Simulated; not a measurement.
**SnSe: convergence and level of theory in optics**

Settings are changed, step by step, from a base run on SnSe. The cell comes from an older database entry, whose edges can differ from later determinations, mostly by under a per cent.

Method: DFT, PBE, plane-wave PAW, default files, scalar-relativistic, independent-particle optical response without local fields.

The database entry behind the starting cell differs from later determinations by our own check (an axis about 0.9 % long against later determinations), so it need not match the best structure at ambient conditions.

### Step 1. The starting structure

The structure is orthorhombic, space group Pnma (No. 62). The conventional cell has a = 11.420 Å, b = 4.190 Å, c = 4.460 Å, α = 90.00°, β = 90.00°, γ = 90.00°. Nearest to Sn lie 5 Se at 2.69 to 3.32 Å. Nearest to Se lie 5 Sn at 2.69 to 3.32 Å. Farther neighbours and most contacts between anions are not listed.

### Step 2. Spectrum

With the density converged, the vertical transitions are summed over the zone.

Input file input.yaml:

```yaml
crystal:
  lattice:
    - [11.42, 0.0, 0.0]
    - [0.0, 4.19, 0.0]
    - [0.0, 0.0, 4.46]
  atoms:
    - { symbol: Sn, position: [0.877, 0.75, 0.909] }
    - { symbol: Sn, position: [0.623, 0.25, 0.409] }
    - { symbol: Sn, position: [0.377, 0.75, 0.591] }
    - { symbol: Sn, position: [0.123, 0.25, 0.091] }
    - { symbol: Se, position: [0.643, 0.75, 0.984] }
    - { symbol: Se, position: [0.857, 0.25, 0.484] }
    - { symbol: Se, position: [0.143, 0.75, 0.516] }
    - { symbol: Se, position: [0.357, 0.25, 0.016] }
kpoints:
  mp_grid: { grid: [2, 5, 5] }
scf:
  occupations: { method: fixed }
hamiltonian:
  xc: pbe
  pseudopotentials: { kind: paw }
output:
  optics:
    e_range: [0, 20]
    de: 0.05
    sigma: 0.1
    nscf_kmesh: { grid: [4, 6, 6] }
    bands: { spectra_wanted_up_to: 20 }
```

The run is started by

```bash
$ dft run input.yaml --threads 4 --pin off --max-ram 8192MiB --backend cpu --events-out ev --progress --plain --runs-dir out
```

Numbers of over 12 decimals in the logs are rounded to 6 here.

The log of the run:

```text
[...]
Crystal: 8 atoms, lattice volume = 213.410 Å³
Basis set: ecut = 420 eV, 4163 PW (Γ)
Bands: 72, of which v1, the nominal top of the filled ones, is band 60 counted from 1 (59 counted from 0)
[...]
Space group: Pnma (ITA 62), of the structure as read, at distance tolerance 6.0e-5 Å
k-points: 18 of 50
[...]
preconditioner: auto → Resta (q_TF=auto, 2.479 Å⁻¹)  ε∞=2.8  [insulator: Δε(μ)=0.871 eV  Ē_g=16.748 eV  n_scr=56 (ndim 8)  ℏωp=22.7 eV  f_vac=0.001  ε∞_Penn≈2.8]
[...]
SCF 1 converged in 10 iterations: F = -45976.534663 eV  dr2 = 2.60e-12
[...]
SCF converged after 10 iterations
Free energy (F): -45976.534663 eV
[...]
Fermi energy:    8.958617 eV
[...]
(head of the table of spectra)
# eps_inf(xx yy zz) = 18.237730 23.967783 21.744886
# eps_inf_bands = all
# eps_inf_summed_bands(xx yy zz) = 18.172826 23.902662 21.679993
# eps_inf_completed(xx yy zz) = 18.237730 23.967783 21.744886
# k_sum = mesh_cells
# eps2_relative_error = 0.0012
# eps_inf_relative_error = 0.0037
# f_sum_n_eff(xx yy zz) = 63.386628 63.386352 63.495617 of n_electrons = 120.000000
# f_sum_n_eff_momentum_only(xx yy zz) = 45.111793 45.245358 45.219665
# n_bands = 167
# n_bands_set_by = photon_energy
# valid_up_to_ev = 29.501569
# evaluated_top_ev = 79.000000
# all_electron_strengths = true
# band_completion = completed
# lanczos_steps = 6
# wanted_up_to_ev = 20.000000
# change_inside_cells = 0.0010 (estimated)
```

The job ended after 6.8 min (4 threads of Arm Neoverse V1, shared host; peak memory 4 GiB; 24 min of CPU time).

Read-outs, printed or worked out from the files:

| Property | Result |
| --- | --- |
| electronic dielectric constant ε∞, mean over x, y and z (by symmetry where fewer were run) | 21.32 |
| absorption onset, first axis (α over 10⁴ cm⁻¹, or the direct gap if that lies higher) | 1.121 eV |
| main peak of Im epsilon, first axis | 1.949 eV |
| centre of weight of the strongest loss peak in the window | 16.16 eV |
| photocurrent from vertical transitions in a film 500 nm thick on a perfect mirror (two passes), AM1.5G, no front reflection, all carriers collected | 55.81 mA/cm² |
| least direct gap on the mesh | 0.7155 eV |
| bands summed | 167 |
| spectra valid up to | 29.50 eV |
| program's estimate of the k-sum error in Im epsilon | 0.12 % |
| electrons in the f-sum | 63.39 |

The Im ε has structure finer than the step of the table below, so its rows give means over 1 eV, whole bins alone (the curve runs from 0 to 20 eV). Peaks (eV: height): E ∥ x 1.9: 25.4, 3.1: 20.9; E ∥ y 2.1: 44.8; E ∥ z 2.5: 34.8.

The Im ε by photon energy; means over each step:

```
photon energy (eV)  E ∥ x  E ∥ y  E ∥ z
                 1   1.58   5.34   4.77
                 2   20.6   34.3   25.7
                 3   18.1   20.7   26.5
                 4   16.7   12.1   12.0
                 5   10.9   6.63   6.10
                 6   5.50   4.82   4.22
                 7   3.51   3.37   3.10
                 8   2.97   3.12   3.38
                 9   2.70   2.41   2.46
                10   1.67   1.55   1.83
                11   1.02   1.07   1.23
                12  0.643  0.813  0.806
                13  0.511  0.598  0.613
                14  0.486  0.473  0.499
                15  0.382  0.383  0.406
                16  0.332  0.343  0.352
                17  0.259  0.306  0.305
                18  0.192  0.242  0.228
                19  0.150  0.191  0.182
```

### Step 3. Functional r2SCAN

r2SCAN is a meta-GGA; through the kinetic-energy density it tends to open gaps somewhat over a GGA.

This step: DFT, r2SCAN, plane-wave PAW, default files, scalar-relativistic, independent-particle optical response without local fields.

Changes to input.yaml since step 2:

```diff
@@ -19,3 +19,3 @@
 hamiltonian:
-  xc: pbe
+  xc: r2scan
   pseudopotentials: { kind: paw }
```

The log of the run:

```text
[...]
Crystal: 8 atoms, lattice volume = 213.410 Å³
Basis set: ecut = 500 eV, 5395 PW (Γ), exchange–correlation on 360×128×144 points (64 copies of the dense FFT grid, shifted against one another)
Bands: 72, of which v1, the nominal top of the filled ones, is band 60 counted from 1 (59 counted from 0)
[...]
k-points: 18 of 50
[...]
SCF 1 converged in 11 iterations: F = -46070.570832 eV  dr2 = 7.23e-13
[...]
SCF converged after 11 iterations
Free energy (F): -46070.570832 eV
[...]
Fermi energy:    8.793332 eV
[...]
(head of the table of spectra)
# eps_inf(xx yy zz) = 14.802034 19.340026 17.476627
# eps_inf_bands = all
# eps_inf_summed_bands(xx yy zz) = 14.740374 19.278320 17.415108
# eps_inf_completed(xx yy zz) = 14.802034 19.340026 17.476627
# k_sum = mesh_cells
# eps2_relative_error = 0.0012
# eps_inf_relative_error = 0.0037
# f_sum_n_eff(xx yy zz) = 66.676646 66.755453 66.859314 of n_electrons = 120.000000
# f_sum_n_eff_momentum_only(xx yy zz) = 43.009604 43.137675 43.105401
# n_bands = 167
# n_bands_set_by = photon_energy
# valid_up_to_ev = 30.925134
# evaluated_top_ev = 81.300000
# all_electron_strengths = true
# band_completion = completed
# lanczos_steps = 7
# wanted_up_to_ev = 20.000000
# change_inside_cells = 0.0009 (estimated)
```

Run time: 10 min. Hardware: 4 threads; peak memory 4.8 GiB.

Numbers from this step:

* electronic dielectric constant ε∞, mean over x, y and z (by symmetry where fewer were run): 17.21
* absorption onset, first axis (α over 10⁴ cm⁻¹, or the direct gap if that lies higher): 1.332 eV
* main peak of Im epsilon, first axis: 2.253 eV
* centre of weight of the strongest loss peak in the window: 16.72 eV
* photocurrent from vertical transitions in a film 500 nm thick on a perfect mirror (two passes), AM1.5G, no front reflection, all carriers collected: 45.30 mA/cm²
* least direct gap on the mesh: 0.9944 eV
* spectra valid up to: 30.93 eV
* electrons in the f-sum: 66.68

The Im ε, E ∥ x has structure finer than the step of the table below, so its rows give means over 1 eV, whole bins alone (the curve runs from 0 to 20 eV). Peaks (eV: height): base run 1.9: 25.4, 3.1: 20.9; functional r2SCAN 2.2: 20.5, 3.6: 19.9.

The runs together, line E ∥ x. Im ε, E ∥ x against photon energy; means over each step:

```
photon energy (eV)  base run  functional r2SCAN
                 1      1.58              0.243
                 2      20.6               13.8
                 3      18.1               14.1
                 4      16.7               17.4
                 5      10.9               11.6
                 6      5.50               7.92
                 7      3.51               3.54
                 8      2.97               2.97
                 9      2.70               2.84
                10      1.67               2.36
                11      1.02               1.37
                12     0.643              0.845
                13     0.511              0.573
                14     0.486              0.515
                15     0.382              0.471
                16     0.332              0.374
                17     0.259              0.322
                18     0.192              0.251
                19     0.150              0.189
```

ε∞ goes from 21.3 to 17.2, the least direct gap goes from 0.716 to 0.994 eV, the onset goes from 1.12 to 1.33 eV and the main peak goes from 1.95 to 2.25 eV, at 1.5 times the base run's time.

### Step 4. Functional LDA

Another local or semilocal functional on the same cell shows how much of the result is the choice of functional.

This step: DFT, LDA, plane-wave PAW, default files, scalar-relativistic, independent-particle optical response without local fields.

Changes to input.yaml since step 3:

```diff
@@ -19,3 +19,3 @@
 hamiltonian:
-  xc: r2scan
+  xc: lda
   pseudopotentials: { kind: paw }
```

The log of the run:

```text
[...]
Crystal: 8 atoms, lattice volume = 213.410 Å³
Basis set: ecut = 420 eV, 4163 PW (Γ)
Bands: 72, of which v1, the nominal top of the filled ones, is band 60 counted from 1 (59 counted from 0)
[...]
k-points: 18 of 50
[...]
SCF 1 converged in 10 iterations: F = -45054.473446 eV  dr2 = 1.45e-12
[...]
SCF converged after 10 iterations
Free energy (F): -45054.473446 eV
[...]
Fermi energy:    8.619558 eV
[...]
(head of the table of spectra)
# eps_inf(xx yy zz) = 19.174251 25.400116 23.132693
# eps_inf_bands = all
# eps_inf_summed_bands(xx yy zz) = 19.109325 25.334971 23.067775
# eps_inf_completed(xx yy zz) = 19.174251 25.400116 23.132693
# k_sum = mesh_cells
# eps2_relative_error = 0.0012
# eps_inf_relative_error = 0.0037
# f_sum_n_eff(xx yy zz) = 63.610929 63.604085 63.710458 of n_electrons = 120.000000
# f_sum_n_eff_momentum_only(xx yy zz) = 45.172556 45.307010 45.282671
# n_bands = 167
# n_bands_set_by = photon_energy
# valid_up_to_ev = 29.494326
# evaluated_top_ev = 79.100000
# all_electron_strengths = true
# band_completion = completed
# lanczos_steps = 6
# wanted_up_to_ev = 20.000000
# change_inside_cells = 0.0009 (estimated)
```

Run time: 7.3 min. Hardware: 4 threads; peak memory 4.1 GiB.

Read-outs, printed or worked out from the files:

| Item | Value |
| --- | --- |
| electronic dielectric constant ε∞, mean over x, y and z (by symmetry where fewer were run) | 22.57 |
| absorption onset, first axis (α over 10⁴ cm⁻¹, or the direct gap if that lies higher) | 1.095 eV |
| main peak of Im epsilon, first axis | 1.887 eV |
| centre of weight of the strongest loss peak in the window | 16.09 eV |
| photocurrent from vertical transitions in a film 500 nm thick on a perfect mirror (two passes), AM1.5G, no front reflection, all carriers collected | 57.25 mA/cm² |
| least direct gap on the mesh | 0.6683 eV |
| spectra valid up to | 29.49 eV |
| electrons in the f-sum | 63.61 |

The Im ε, E ∥ x has structure finer than the step of the table below, so its rows give means over 0.5 eV, whole bins alone (the curve runs from 0 to 20 eV). Peaks (eV: height): base run 1.95: 25.4, 3.15: 20.9; functional LDA 1.90: 26.6, 3.00: 21.2.

The runs together, line E ∥ x. Table of Im ε, E ∥ x by photon energy; means over each step:

```
photon energy (eV)  base run  functional LDA
               0.5    0.0123          0.0224
               1.0     0.593           0.771
               1.5      12.0            15.0
               2.0      23.1            23.6
               2.5      16.7            17.6
               3.0      18.4            19.8
               3.5      19.3            19.1
               4.0      17.1            16.9
               4.5      13.2            13.1
               5.0      10.3            10.1
               5.5      9.60            9.21
               6.0      4.90            4.42
               6.5      3.62            3.48
               7.0      3.51            3.35
               7.5      3.03            2.96
               8.0      2.93            2.89
               8.5      2.96            2.93
               9.0      2.67            2.68
               9.5      2.37            2.33
              10.0      1.55            1.51
              10.5      1.32            1.32
              11.0     0.989           0.957
              11.5     0.796           0.786
              12.0     0.645           0.637
              12.5     0.522           0.516
              13.0     0.507           0.509
              13.5     0.515           0.510
              14.0     0.496           0.493
              14.5     0.433           0.427
              15.0     0.375           0.372
              15.5     0.366           0.365
              16.0     0.331           0.326
              16.5     0.290           0.288
              17.0     0.259           0.259
              17.5     0.230           0.229
              18.0     0.190           0.188
              18.5     0.163           0.161
              19.0     0.151           0.148
              19.5     0.135           0.134
```

ε∞ goes from 21.3 to 22.6, the least direct gap goes from 0.716 to 0.668 eV, the onset goes from 1.12 to 1.09 eV and the main peak goes from 1.95 to 1.89 eV, at about the same cost.

### Step 5. Functional PBEsol

The cell stays as it is, so only the potential changes with the functional.

This step: DFT, PBEsol, plane-wave PAW, default files, scalar-relativistic, independent-particle optical response without local fields.

Changes to input.yaml since step 4:

```diff
@@ -19,3 +19,3 @@
 hamiltonian:
-  xc: lda
+  xc: pbesol
   pseudopotentials: { kind: paw }
```

The log of the run:

```text
[...]
Crystal: 8 atoms, lattice volume = 213.410 Å³
Basis set: ecut = 420 eV, 4163 PW (Γ)
Bands: 72, of which v1, the nominal top of the filled ones, is band 60 counted from 1 (59 counted from 0)
[...]
k-points: 18 of 50
[...]
SCF 1 converged in 10 iterations: F = -45499.368711 eV  dr2 = 2.71e-12
[...]
SCF converged after 10 iterations
Free energy (F): -45499.368711 eV
[...]
Fermi energy:    8.816147 eV
[...]
(head of the table of spectra)
# eps_inf(xx yy zz) = 19.139017 25.336338 22.961284
# eps_inf_bands = all
# eps_inf_summed_bands(xx yy zz) = 19.073821 25.270908 22.896085
# eps_inf_completed(xx yy zz) = 19.139017 25.336338 22.961284
# k_sum = mesh_cells
# eps2_relative_error = 0.0013
# eps_inf_relative_error = 0.0037
# f_sum_n_eff(xx yy zz) = 63.349460 63.334731 63.440786 of n_electrons = 120.000000
# f_sum_n_eff_momentum_only(xx yy zz) = 45.128018 45.262279 45.237748
# n_bands = 167
# n_bands_set_by = photon_energy
# valid_up_to_ev = 29.455305
# evaluated_top_ev = 79.000000
# all_electron_strengths = true
# band_completion = completed
# lanczos_steps = 6
# wanted_up_to_ev = 20.000000
# change_inside_cells = 0.0010 (estimated)
```

Run time: 7.3 min. Hardware: 4 threads; peak memory 4.1 GiB; 25 min of CPU time.

Read-outs, printed or worked out from the files:

* electronic dielectric constant ε∞, mean over x, y and z (by symmetry where fewer were run): 22.48
* absorption onset, first axis (α over 10⁴ cm⁻¹, or the direct gap if that lies higher): 1.071 eV
* main peak of Im epsilon, first axis: 1.898 eV
* centre of weight of the strongest loss peak in the window: 16.10 eV
* photocurrent from vertical transitions in a film 500 nm thick on a perfect mirror (two passes), AM1.5G, no front reflection, all carriers collected: 57.61 mA/cm²
* least direct gap on the mesh: 0.6673 eV
* spectra valid up to: 29.46 eV
* program's estimate of the k-sum error in Im epsilon: 0.13 %
* electrons in the f-sum: 63.35

The runs together, line E ∥ x. The Im ε, E ∥ x by photon energy; read off at these points:

```
photon energy (eV)  base run  functional PBEsol
              0.50    2.1e-4            0.00221
              1.00     0.511              0.676
              1.50      11.7               16.5
              1.90      25.0               26.5
              2.00      24.9               24.6
              2.50      16.2               16.9
              3.00      18.5               20.4
              3.15      20.9               20.9
              3.50      18.9               18.9
              4.00      17.1               17.0
              4.50      12.9               13.0
              5.00      9.84               9.89
              5.50      10.2               9.91
              6.00      4.64               4.46
              6.50      3.29               3.79
              7.00      3.43               3.29
              7.50      3.09               3.10
              8.00      2.92               3.00
              8.50      2.99               2.93
              9.00      2.58               2.59
              9.50      2.39               2.31
             10.00      1.46               1.40
             10.50      1.37               1.30
             11.00     0.985              0.938
             11.50     0.806              0.769
             12.00     0.649              0.630
             12.50     0.519              0.505
             13.00     0.502              0.503
             13.50     0.513              0.498
             14.00     0.504              0.498
             14.50     0.439              0.422
             15.00     0.376              0.369
             15.50     0.370              0.364
             16.00     0.328              0.321
             16.50     0.289              0.280
             17.00     0.262              0.258
             17.50     0.233              0.226
             18.00     0.191              0.187
             18.50     0.164              0.160
             19.00     0.152              0.147
             19.50     0.135              0.132
             20.00     0.130              0.130
```

ε∞ goes from 21.3 to 22.5, the least direct gap goes from 0.716 to 0.667 eV, the onset goes from 1.12 to 1.07 eV and the main peak goes from 1.95 to 1.90 eV, at about the same cost.

(Part 1 of 2 ends here.)

[Logs are printed without paths, hosts, clocks, repeated set-up lines and the standing remarks that a program may print on its own settings, such as how far it seeks lower states.]

[Hosts, paths, dates, database ids (printed as entryN), source tags and the programs' standing remarks are cut or masked in the printed files.]
